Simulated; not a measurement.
# Si3N4 (P6_3/m): O_N-Al_Si, q = 0

Aim: the structure, spin and electronic states of O_N-Al_Si in Si3N4 (P6_3/m) with charge 0. The model is a cell of 126 host atoms with 1 N and 1 Si taken out and 1 O and 1 Al put in.

Main program and level: unnamed code; plane-wave PAW DFT, PBEsol; relaxation and single points of a defect supercell.

### 1. The starting structure

The cell holds 126 atoms: 53 Si, 71 N, 1 Al and 1 O. Its edges and angles: a = 13.206 Å, b = 13.206 Å, c = 8.731 Å, α = 90.0°, β = 90.0°, γ = 120.0°. It derives from Si3N4 (space group P6_3/m). Nearest the centre at fractional (0.515, 0.384, 0.583): Al56 at 0.87 Å, O83 at 0.87 Å, N62 at 2.15 Å, N74 at 2.17 Å, N116 at 2.17 Å, Si101 at 2.33 Å, Si59 at 2.33 Å, Si44 at 2.92 Å.

Known beforehand: the electronic dielectric constant, (4.29, 4.29, 4.37), and the static one, (8.29, 8.29, 8.25), from a response run on this crystal (DFPT, PBEsol) at that run's own cell.

The cell's shortest repeat is 8.7 Å.

### 2. Relaxation, PBEsol

Random displacements of about 0.05 Å break the site symmetry at the start, so that the relaxation can reach a distorted minimum if there is one. Forces are taken at one point at (¼, ¼, ¼).

The input, q0.relax/input.yaml:

```yaml
crystal:
  lattice:
    - [11.43668588, 6.60297367, 0.0]
    - [-11.43668588, 6.60297367, 0.0]
    - [0.0, 0.0, 8.73076733]
  atoms:
    - { symbol: Si, position: [0.01950046, 0.80655545, 0.25] }
    - { symbol: Si, position: [0.3528338, 0.47322211, 0.25] }
    - { symbol: Si, position: [0.68616713, 0.13988878, 0.25] }
    - { symbol: Si, position: [0.21294502, 0.01950046, 0.08333333] }
    - { symbol: Si, position: [0.54627835, 0.68616713, 0.08333333] }
    - { symbol: Si, position: [0.87961168, 0.3528338, 0.08333333] }
    - { symbol: Si, position: [0.13988878, 0.45372165, 0.08333333] }
    - { symbol: Si, position: [0.47322211, 0.12038832, 0.08333333] }
    - { symbol: Si, position: [0.80655545, 0.78705498, 0.08333333] }
    - { symbol: Si, position: [0.19344455, 0.21294502, 0.25] }
    - { symbol: Si, position: [0.52677789, 0.87961168, 0.25] }
    - { symbol: Si, position: [0.86011122, 0.54627835, 0.25] }
    - { symbol: Si, position: [0.12038832, 0.6471662, 0.25] }
    - { symbol: Si, position: [0.45372165, 0.31383287, 0.25] }
    - { symbol: Si, position: [0.78705498, 0.98049954, 0.25] }
    - { symbol: Si, position: [0.31383287, 0.86011122, 0.08333333] }
    - { symbol: Si, position: [0.6471662, 0.52677789, 0.08333333] }
    - { symbol: Si, position: [0.98049954, 0.19344455, 0.08333333] }
    - { symbol: "N", position: [0.0, 0.66666667, 0.25] }
    - { symbol: "N", position: [0.33333333, 0.33333333, 0.25] }
    - { symbol: "N", position: [0.66666667, 0.0, 0.25] }
    - { symbol: "N", position: [0.0, 0.33333333, 0.08333333] }
    - { symbol: "N", position: [0.33333333, 0.0, 0.08333333] }
    - { symbol: "N", position: [0.66666667, 0.66666667, 0.08333333] }
    - { symbol: "N", position: [0.21345843, 0.45653274, 0.25] }
    - { symbol: "N", position: [0.54679176, 0.12319941, 0.25] }
    - { symbol: "N", position: [0.8801251, 0.78986608, 0.25] }
    - { symbol: "N", position: [0.09025902, 0.8801251, 0.08333333] }
    - { symbol: "N", position: [0.42359235, 0.54679176, 0.08333333] }
    - { symbol: "N", position: [0.75692569, 0.21345843, 0.08333333] }
    - { symbol: "N", position: [0.12319941, 0.57640765, 0.08333333] }
    - { symbol: "N", position: [0.45653274, 0.24307431, 0.08333333] }
    - { symbol: "N", position: [0.78986608, 0.90974098, 0.08333333] }
    - { symbol: "N", position: [0.21013392, 0.09025902, 0.25] }
    - { symbol: "N", position: [0.54346726, 0.75692569, 0.25] }
    - { symbol: "N", position: [0.87680059, 0.42359235, 0.25] }
    - { symbol: "N", position: [0.1198749, 0.21013392, 0.08333333] }
    - { symbol: "N", position: [0.45320824, 0.87680059, 0.08333333] }
    - { symbol: "N", position: [0.78654157, 0.54346726, 0.08333333] }
    - { symbol: "N", position: [0.24307431, 0.78654157, 0.25] }
    - { symbol: "N", position: [0.57640765, 0.45320824, 0.25] }
    - { symbol: "N", position: [0.90974098, 0.1198749, 0.25] }
    - { symbol: Si, position: [0.01950046, 0.80655545, 0.58333333] }
    - { symbol: Si, position: [0.3528338, 0.47322211, 0.58333333] }
    - { symbol: Si, position: [0.68616713, 0.13988878, 0.58333333] }
    - { symbol: Si, position: [0.21294502, 0.01950046, 0.41666667] }
    - { symbol: Si, position: [0.54627835, 0.68616713, 0.41666667] }
    - { symbol: Si, position: [0.87961168, 0.3528338, 0.41666667] }
    - { symbol: Si, position: [0.13988878, 0.45372165, 0.41666667] }
    - { symbol: Si, position: [0.47322211, 0.12038832, 0.41666667] }
    - { symbol: Si, position: [0.80655545, 0.78705498, 0.41666667] }
    - { symbol: Si, position: [0.19344455, 0.21294502, 0.58333333] }
    - { symbol: Si, position: [0.52677789, 0.87961168, 0.58333333] }
    - { symbol: Si, position: [0.86011122, 0.54627835, 0.58333333] }
    - { symbol: Si, position: [0.12038832, 0.6471662, 0.58333333] }
    - { symbol: Al, position: [0.45372165, 0.31383287, 0.58333333] }
    - { symbol: Si, position: [0.78705498, 0.98049954, 0.58333333] }
    - { symbol: Si, position: [0.31383287, 0.86011122, 0.41666667] }
    - { symbol: Si, position: [0.6471662, 0.52677789, 0.41666667] }
    - { symbol: Si, position: [0.98049954, 0.19344455, 0.41666667] }
    - { symbol: "N", position: [0.0, 0.66666667, 0.58333333] }
    - { symbol: "N", position: [0.33333333, 0.33333333, 0.58333333] }
    - { symbol: "N", position: [0.66666667, 0.0, 0.58333333] }
    - { symbol: "N", position: [0.0, 0.33333333, 0.41666667] }
    - { symbol: "N", position: [0.33333333, 0.0, 0.41666667] }
    - { symbol: "N", position: [0.66666667, 0.66666667, 0.41666667] }
    - { symbol: "N", position: [0.21345843, 0.45653274, 0.58333333] }
    - { symbol: "N", position: [0.54679176, 0.12319941, 0.58333333] }
    - { symbol: "N", position: [0.8801251, 0.78986608, 0.58333333] }
    - { symbol: "N", position: [0.09025902, 0.8801251, 0.41666667] }
    - { symbol: "N", position: [0.42359235, 0.54679176, 0.41666667] }
    - { symbol: "N", position: [0.75692569, 0.21345843, 0.41666667] }
    - { symbol: "N", position: [0.12319941, 0.57640765, 0.41666667] }
    - { symbol: "N", position: [0.45653274, 0.24307431, 0.41666667] }
    - { symbol: "N", position: [0.78986608, 0.90974098, 0.41666667] }
    - { symbol: "N", position: [0.21013392, 0.09025902, 0.58333333] }
    - { symbol: "N", position: [0.54346726, 0.75692569, 0.58333333] }
    - { symbol: "N", position: [0.87680059, 0.42359235, 0.58333333] }
    - { symbol: "N", position: [0.1198749, 0.21013392, 0.41666667] }
    - { symbol: "N", position: [0.45320824, 0.87680059, 0.41666667] }
    - { symbol: "N", position: [0.78654157, 0.54346726, 0.41666667] }
    - { symbol: "N", position: [0.24307431, 0.78654157, 0.58333333] }
    - { symbol: O, position: [0.57640765, 0.45320824, 0.58333333] }
    - { symbol: "N", position: [0.90974098, 0.1198749, 0.58333333] }
    - { symbol: Si, position: [0.01950046, 0.80655545, 0.91666667] }
    - { symbol: Si, position: [0.3528338, 0.47322211, 0.91666667] }
    - { symbol: Si, position: [0.68616713, 0.13988878, 0.91666667] }
    - { symbol: Si, position: [0.21294502, 0.01950046, 0.75] }
    - { symbol: Si, position: [0.54627835, 0.68616713, 0.75] }
    - { symbol: Si, position: [0.87961168, 0.3528338, 0.75] }
    - { symbol: Si, position: [0.13988878, 0.45372165, 0.75] }
    - { symbol: Si, position: [0.47322211, 0.12038832, 0.75] }
    - { symbol: Si, position: [0.80655545, 0.78705498, 0.75] }
    - { symbol: Si, position: [0.19344455, 0.21294502, 0.91666667] }
    - { symbol: Si, position: [0.52677789, 0.87961168, 0.91666667] }
    - { symbol: Si, position: [0.86011122, 0.54627835, 0.91666667] }
    - { symbol: Si, position: [0.12038832, 0.6471662, 0.91666667] }
    - { symbol: Si, position: [0.45372165, 0.31383287, 0.91666667] }
    - { symbol: Si, position: [0.78705498, 0.98049954, 0.91666667] }
    - { symbol: Si, position: [0.31383287, 0.86011122, 0.75] }
    - { symbol: Si, position: [0.6471662, 0.52677789, 0.75] }
    - { symbol: Si, position: [0.98049954, 0.19344455, 0.75] }
    - { symbol: "N", position: [0.0, 0.66666667, 0.91666667] }
    - { symbol: "N", position: [0.33333333, 0.33333333, 0.91666667] }
    - { symbol: "N", position: [0.66666667, 0.0, 0.91666667] }
    - { symbol: "N", position: [0.0, 0.33333333, 0.75] }
    - { symbol: "N", position: [0.33333333, 0.0, 0.75] }
    - { symbol: "N", position: [0.66666667, 0.66666667, 0.75] }
    - { symbol: "N", position: [0.21345843, 0.45653274, 0.91666667] }
    - { symbol: "N", position: [0.54679176, 0.12319941, 0.91666667] }
    - { symbol: "N", position: [0.8801251, 0.78986608, 0.91666667] }
    - { symbol: "N", position: [0.09025902, 0.8801251, 0.75] }
    - { symbol: "N", position: [0.42359235, 0.54679176, 0.75] }
    - { symbol: "N", position: [0.75692569, 0.21345843, 0.75] }
    - { symbol: "N", position: [0.12319941, 0.57640765, 0.75] }
    - { symbol: "N", position: [0.45653274, 0.24307431, 0.75] }
    - { symbol: "N", position: [0.78986608, 0.90974098, 0.75] }
    - { symbol: "N", position: [0.21013392, 0.09025902, 0.91666667] }
    - { symbol: "N", position: [0.54346726, 0.75692569, 0.91666667] }
    - { symbol: "N", position: [0.87680059, 0.42359235, 0.91666667] }
    - { symbol: "N", position: [0.1198749, 0.21013392, 0.75] }
    - { symbol: "N", position: [0.45320824, 0.87680059, 0.75] }
    - { symbol: "N", position: [0.78654157, 0.54346726, 0.75] }
    - { symbol: "N", position: [0.24307431, 0.78654157, 0.91666667] }
    - { symbol: "N", position: [0.57640765, 0.45320824, 0.91666667] }
    - { symbol: "N", position: [0.90974098, 0.1198749, 0.91666667] }
  host:
    repeats: [1, 1, 3]
    atoms:
      - { symbol: Si, position: [0.01950046, 0.80655545, 0.75] }
      - { symbol: Si, position: [0.3528338, 0.47322211, 0.75] }
      # ... 40 more atoms of the perfect host
basis:
  ecutwfc: 420
  xc_grid: 2
hamiltonian:
  xc: pbesol
  pseudopotentials: { kind: paw, paw: { folder: soft_1 }, xc_functional: pbe }
kpoints:
  mp_grid: { grid: [1, 1, 1], shift: [0.25, 0.25, 0.25] }
scf:
  occupations: { method: fixed }
  max_iter: 60
output:
  forces: true
  charged_corrections:
    epsilon: [4.29, 4.29, 4.37]
    static_epsilon: [8.29, 8.29, 8.25]
    defect_position: [0.515065, 0.383521, 0.583333]
relax:
  f_tol: 0.02
  max_steps: 80
  random_displacement: { amplitude: 0.05, seed: 6879 }
checkpoint:
  write: "../q0.relax.run"
  compress: false
  write_wavefunctions: true
  write_every: 100000
```

Command:

```
$ dft run input.yaml --threads 4 --pin off --max-ram 15073MiB --backend cpu --events-out ev --progress --plain --runs-dir out
```

Numbers of over 12 decimals in the logs are rounded to 6 here.

The program printed:

```text
[... repeated set-up lines and file paths are left out, and long positions are rounded to six places ...]
Engine: dft, aarch64-unknown-linux-gnu
Pseudopotentials: kind: paw
Pseudopotential: Si, paw, valence charge 4, recommended cutoff 420 eV (normal), soft_1/Si.paw
Pseudopotential: N, paw, valence charge 5, recommended cutoff 420 eV (normal), soft_1/N.paw
Pseudopotential: Al, paw, valence charge 3, recommended cutoff 420 eV (normal), soft_1/Al.paw
Pseudopotential: O, paw, valence charge 6, recommended cutoff 420 eV (normal), soft_1/O.paw
Functional definition: PBEsol
  exchange = pbesol_x
  correlation = pbesol_c
Crystal: 126 atoms, lattice volume = 1318.628 Å³
Basis set: ecut = 420 eV, 25805 PW (Γ), exchange–correlation on 180×180×120 points (8 copies of the dense FFT grid, shifted against one another)
Bands: 414, of which v1, the nominal top of the filled ones, is band 288 counted from 1 (287 counted from 0)
Symmetry: 1 space group operations
k-points: 1
Non-local potential: Si, projectors of the file, l = 0: 2, l = 1: 2, l = 2: 1
Non-local potential: N, projectors of the file, l = 0: 2, l = 1: 2, l = 2: 1
Non-local potential: Al, projectors of the file, l = 0: 2, l = 1: 2, l = 2: 1
Non-local potential: O, projectors of the file, l = 0: 2, l = 1: 2, l = 2: 1
PAW form: soft (Blöchl's): semilocal exchange-correlation on the pseudo side does not see the compensation charge
PAW frozen core: Si, regenerated for the run's functional, and the local potential with it (the file was generated under x = pbe(κ = 0.804, μ = 0.219515), c = pbe(β = 0.066725))
PAW frozen core: N, regenerated for the run's functional, and the local potential with it (the file was generated under x = pbe(κ = 0.804, μ = 0.219515), c = pbe(β = 0.066725))
PAW frozen core: Al, regenerated for the run's functional, and the local potential with it (the file was generated under x = pbe(κ = 0.804, μ = 0.219515), c = pbe(β = 0.066725))
PAW frozen core: O, regenerated for the run's functional, and the local potential with it (the file was generated under x = pbe(κ = 0.804, μ = 0.219515), c = pbe(β = 0.066725))
PAW one-centre angular grid: Si, 110 points (default); XC on 64 Gauss nodes
PAW one-centre angular grid: N, 110 points (default); XC on 64 Gauss nodes
PAW one-centre angular grid: Al, 110 points (default); XC on 64 Gauss nodes
PAW one-centre angular grid: O, 110 points (default); XC on 64 Gauss nodes
Initial density: superposition of atomic densities (chi_scale 0.1, normalization cell, long waves kept (reshape's long-wave potential 0.19 eV rms))
Initial wavefunctions: pseudopotential atomic-orbital guess
Functional: x = pbesol(κ = 0.804, μ = 0.123457), c = pbesol(β = 0.046)
SCF iter   1: F=—  HF=-61142.863467 eV  |F-HF|=—  |Δ(HF+E_count)|=         —  Δρ=1.49e-1  dr2=3.13e2  ethr=3.10e-3  ⟨swp⟩=7.0  Hψ=1656  notcnv=0  defer=120
preconditioner: auto → Resta (q_TF=auto, 2.377 Å⁻¹)  ε∞=3.5  [insulator: Δε(μ)=6.300 eV  Ē_g=15.395 eV  n_scr=282 (ndim 8)  ℏωp=24.5 eV  f_vac=0.009  ε∞_Penn≈3.5]
SCF iter   2: F=—  HF=-61047.895384 eV  |F-HF|=—  |Δ(HF+E_count)|=    9.50e1  Δρ=4.87e-2  dr2=1.88e1  ethr=3.10e-3  ⟨swp⟩=4.0  Hψ=937  notcnv=0  defer=122
SCF iter   3: F=—  HF=-61044.210228 eV  |F-HF|=—  |Δ(HF+E_count)|=    3.69e0  Δρ=2.38e-2  dr2=4.34e0  ethr=3.10e-3  ⟨swp⟩=3.0  Hψ=427  notcnv=0  defer=124
SCF iter   4: F=—  HF=-61043.524782 eV  |F-HF|=—  |Δ(HF+E_count)|=   6.85e-1  Δρ=3.70e-3  dr2=1.61e-1  ethr=7.54e-4  ⟨swp⟩=5.0  Hψ=517  notcnv=0  defer=124
SCF iter   5: F=—  HF=-61043.519941 eV  |F-HF|=—  |Δ(HF+E_count)|=   4.84e-3  Δρ=1.48e-3  dr2=2.90e-2  ethr=2.79e-5  ⟨swp⟩=4.0  Hψ=716  notcnv=0  defer=124
SCF iter   6: F=—  HF=-61043.535485 eV  |F-HF|=—  |Δ(HF+E_count)|=   1.55e-2  Δρ=3.67e-4  dr2=3.13e-3  ethr=5.04e-6  ⟨swp⟩=3.0  Hψ=584  notcnv=0  defer=124
SCF iter   7: F=—  HF=-61043.538828 eV  |F-HF|=—  |Δ(HF+E_count)|=   3.34e-3  Δρ=1.95e-4  dr2=6.11e-4  ethr=5.43e-7  ⟨swp⟩=2.0  Hψ=704  notcnv=0  defer=124
SCF iter   8: F=—  HF=-61043.539203 eV  |F-HF|=—  |Δ(HF+E_count)|=   3.75e-4  Δρ=7.87e-5  dr2=9.62e-5  ethr=1.06e-7  ⟨swp⟩=2.0  Hψ=580  notcnv=0  defer=124
SCF iter   9: F=-61043.539292 eV  HF=-61043.539286 eV  |F-HF|=5.19e-6  |Δ(HF+E_count)|=   8.35e-5  Δρ=1.64e-5  dr2=4.82e-6  ethr=1.74e-9  ⟨swp⟩=3.0  Hψ=1470  notcnv=0
SCF 1 converged in 9 iterations: F = -61043.539292 eV  dr2 = 4.82e-6
  greatest PAW one-centre occupation: 0.862 electrons in one spin orbital (limit 2), on the O atom at site 82 (counted from 0), in its partial waves of l = 0
relax step   1: F+E_penalty+E_count = -61043.53929153 eV  Δ(F+E_penalty+E_count) = +0.000e0 eV  max|allowed force component| = 4.230e0 eV/Å  Δτ_max = 0.0000 Å  (9 SCF iters, dr2 threshold 1.00e-5 eV, accepted)
[... the SCF cycles and remarks between the steps are left out from here to the last step ...]
relax step   2: F+E_penalty+E_count = -61047.34024678 eV  Δ(F+E_penalty+E_count) = -3.801e0 eV  max|allowed force component| = 2.516e0 eV/Å  Δτ_max = 0.0692 Å  (6 SCF iters, dr2 threshold 1.00e-4 eV, accepted)
relax step   3: F+E_penalty+E_count = -61049.33898338 eV  Δ(F+E_penalty+E_count) = -1.999e0 eV  max|allowed force component| = 2.965e-1 eV/Å  Δτ_max = 0.0811 Å  (6 SCF iters, dr2 threshold 1.00e-4 eV, accepted)
relax step   4: F+E_penalty+E_count = -61049.35500066 eV  Δ(F+E_penalty+E_count) = -1.602e-2 eV  max|allowed force component| = 1.048e-1 eV/Å  Δτ_max = 0.0205 Å  (5 SCF iters, dr2 threshold 5.49e-6 eV, accepted)
relax step   5: F+E_penalty+E_count = -61049.35663031 eV  Δ(F+E_penalty+E_count) = -1.630e-3 eV  max|allowed force component| = 1.808e-2 eV/Å  Δτ_max = 0.0061 Å  (5 SCF iters, dr2 threshold 6.86e-7 eV, accepted)
iter 1 solved again at ethr=5.77e-11 eV; its pass at ethr=3.10e-3 eV (dr2=3.33e-7 eV) is discarded
SCF iter   1: F=—  HF=-61049.356950 eV  |F-HF|=—  |Δ(HF+E_count)|=         —  Δρ=4.85e-6  dr2=3.34e-7  ethr=5.77e-11  ⟨swp⟩=1.0  Hψ=924  notcnv=0  defer=122
SCF iter   2: F=—  HF=-61049.356630 eV  |F-HF|=—  |Δ(HF+E_count)|=   3.20e-4  Δρ=2.26e-6  dr2=9.30e-8  ethr=1.74e-11  ⟨swp⟩=3.0  Hψ=1502  notcnv=0
SCF iter   3: F=-61049.356630 eV  HF=-61049.356630 eV  |F-HF|=1.88e-8  |Δ(HF+E_count)|=   3.49e-8  Δρ=1.22e-6  dr2=3.25e-8  ethr=1.61e-11  ⟨swp⟩=2.0  Hψ=1174  notcnv=0
SCF 6 converged in 3 iterations: F = -61049.356630 eV  dr2 = 3.25e-8
relax step   6: F+E_penalty+E_count = -61049.35663044 eV  Δ(F+E_penalty+E_count) = -1.214e-7 eV  max|allowed force component| = 1.819e-2 eV/Å  Δτ_max = 0.0000 Å  (3 SCF iters, accepted)
NSCF: frozen V_eff on 1 k-points
the band table was solved once a step of the walk had ended and its energy, with any forces and stress, was formed, with the checks that follow a solve (2200 applications of the Hamiltonian). They found nothing against the state; [...]
SCF converged after 3 iterations
Free energy (F): -61049.356630 eV
Harris-Foulkes:  -61049.356630 eV  (|F-HF|=1.88e-8)
Internal energy: -61049.356630 eV  (E = F + TS)
E sigma→0 (E₀):  -61049.356630 eV
Fermi energy:    7.955501 eV
--- Per-component energies (eV) ---
  E_band       = 459.912654
  E_kinetic    = 11975.474460
  E_local      = -18438.956262  (includes V_loc(G=0)·N_el)
  E_nonlocal   = 3679.063098
  E_hartree    = 6499.424152
  E_xc         = -7368.504526
  E_vxc        = -8130.430992  (∫ρ·V_xc dr)
  E_paw        = -35788.895793  (= ΣΔE_a)
  E_vpaw       = -1624.147829  (= ΣTr[D̂ρ^β])
  E_aug_tail   = 0.064515  (compensation charges beyond the density's cutoff)
  E_ewald      = -21610.748433
  E_core_change = 3.722160  (= ΣΔE_core)
  E_smearing   = -0.000000  (= −TS)
  E_closure    = 0.000000  (closes the sum)
  Σ components = -61049.356630   (vs F -61049.356630, Δ=0.00e0)
--- Forces (eV/Å), atoms counted from 1 ---
  atom   1  Si     0.00005819    -0.01312373    -0.00171819
  atom   2  Si    -0.00523037     0.00916922    -0.00330562
  [... 41 atoms left out ...]
  atom  44  Si    -0.01819338     0.01390119     0.00236848
  [... 11 atoms left out ...]
  atom  56  Al     0.01028862     0.01165132    -0.00065258
  [... 2 atoms left out ...]
  atom  59  Si     0.01544714     0.00518481     0.00391796
  [... 2 atoms left out ...]
  atom  62  N      0.00396003    -0.00030384    -0.00067860
  [... 11 atoms left out ...]
  atom  74  N      0.00179928    -0.00186920     0.00232302
  [... 8 atoms left out ...]
  atom  83  O     -0.00653440    -0.00766019    -0.00183088
  [... 14 atoms left out ...]
  atom  98  Si    -0.00036527     0.01381944     0.00381167
  [... 2 atoms left out ...]
  atom 101  Si     0.01410750     0.00407254     0.00109117
  [... 14 atoms left out ...]
  atom 116  N      0.00062825    -0.00042559    -0.00248639
  [... 8 atoms left out ...]
  atom 125  N     -0.00223900    -0.00505488     0.00174221
  [... 1 atom left out ...]
  max |Σ_I F_I| component: 3.02e-5 eV/Å
--- Band table (eV) ---
  k-point 0: bands = ["-12.7517", "-9.8370", "-9.6785", "-9.5942", [... 406 left out ...] "17.1522", "17.1699", "17.1987", "17.2042"]
--- Relaxed structure (6 steps of the walk, 6 accepted, 0 SCFs on fresh bases) ---
  F+E_penalty+E_count = -61049.35663044 eV   max|allowed force component| = 1.819e-2 eV/Å
  atoms:
    - { symbol: Si, position: [0.020022, 0.807176, 0.250006] }
    - { symbol: Si, position: [0.353249, 0.472529, 0.250195] }
    [... 41 atoms left out ...]
    - { symbol: Si, position: [0.349997, 0.473781, 0.583127] }
    [... 11 atoms left out ...]
    - { symbol: Al, position: [0.447537, 0.306611, 0.583142] }
    [... 2 atoms left out ...]
    - { symbol: Si, position: [0.650328, 0.530559, 0.412310] }
    [... 2 atoms left out ...]
    - { symbol: N, position: [0.328245, 0.336262, 0.583164] }
    [... 11 atoms left out ...]
    - { symbol: N, position: [0.461270, 0.241897, 0.407812] }
    [... 8 atoms left out ...]
    - { symbol: O, position: [0.584016, 0.460785, 0.583134] }
    [... 14 atoms left out ...]
    - { symbol: Si, position: [0.454274, 0.312188, 0.916961] }
    [... 2 atoms left out ...]
    - { symbol: Si, position: [0.650337, 0.530567, 0.753930] }
    [... 14 atoms left out ...]
    - { symbol: N, position: [0.461250, 0.241877, 0.758454] }
    [... 8 atoms left out ...]
    - { symbol: N, position: [0.575914, 0.454595, 0.915258] }
    [... 1 atom left out ...]
```

Elapsed: 2.6 min, on 4 threads of Arm Neoverse V2, shared host; peak memory 3.1 GiB.

The steps of the relaxation:

```csv
step,energy less that of the first step (eV),largest force component (eV/Å)
1,0.0000,4.2302
2,-3.8010,2.5161
3,-5.7997,0.2965
4,-5.8157,0.1048
5,-5.8173,0.0181
6,-5.8173,0.0182
```

The atoms that moved most (Å, from the sites as typed, ahead of the random displacement, the mean shift of all atoms taken out):

```csv
atom,dx,dy,dz,length
N116,0.065,0.021,0.076,0.102
N74,0.065,0.022,-0.076,0.102
O83,-0.002,0.098,0.000,0.098
N62,-0.094,-0.016,0.000,0.096
Al56,0.009,-0.091,0.000,0.091
N67,-0.062,0.023,0.000,0.066
N26,0.047,-0.031,-0.012,0.058
N110,0.047,-0.031,0.012,0.058
```

The largest force component ends at 0.0182 eV/Å, within the tolerance of 0.02 eV/Å. The energy fell by 5.82 eV, counted from the randomly displaced start.

The atoms nearest to the centre after the run:

```csv
atom,distance (Å)
Al56,0.960
O83,0.970
N62,2.222
N116,2.239
N74,2.241
Si101,2.390
Si59,2.392
Si44,2.962
```

[end of part 1 of 2]

[Logs are printed without paths, hosts, clocks, repeated set-up lines and the standing remarks that a program may print on its own settings, such as how far it seeks lower states.]

[Hosts, paths, dates, database ids (printed as entryN), source tags and the programs' standing remarks are cut or masked in the printed files.]

[A defect's name tells the site on which it was built; relaxed atoms can leave that site.]

[For some hosts the program warned that the k-mesh of the response run may be too coarse for force constants and the static dielectric constant; such warnings are not shown here.]
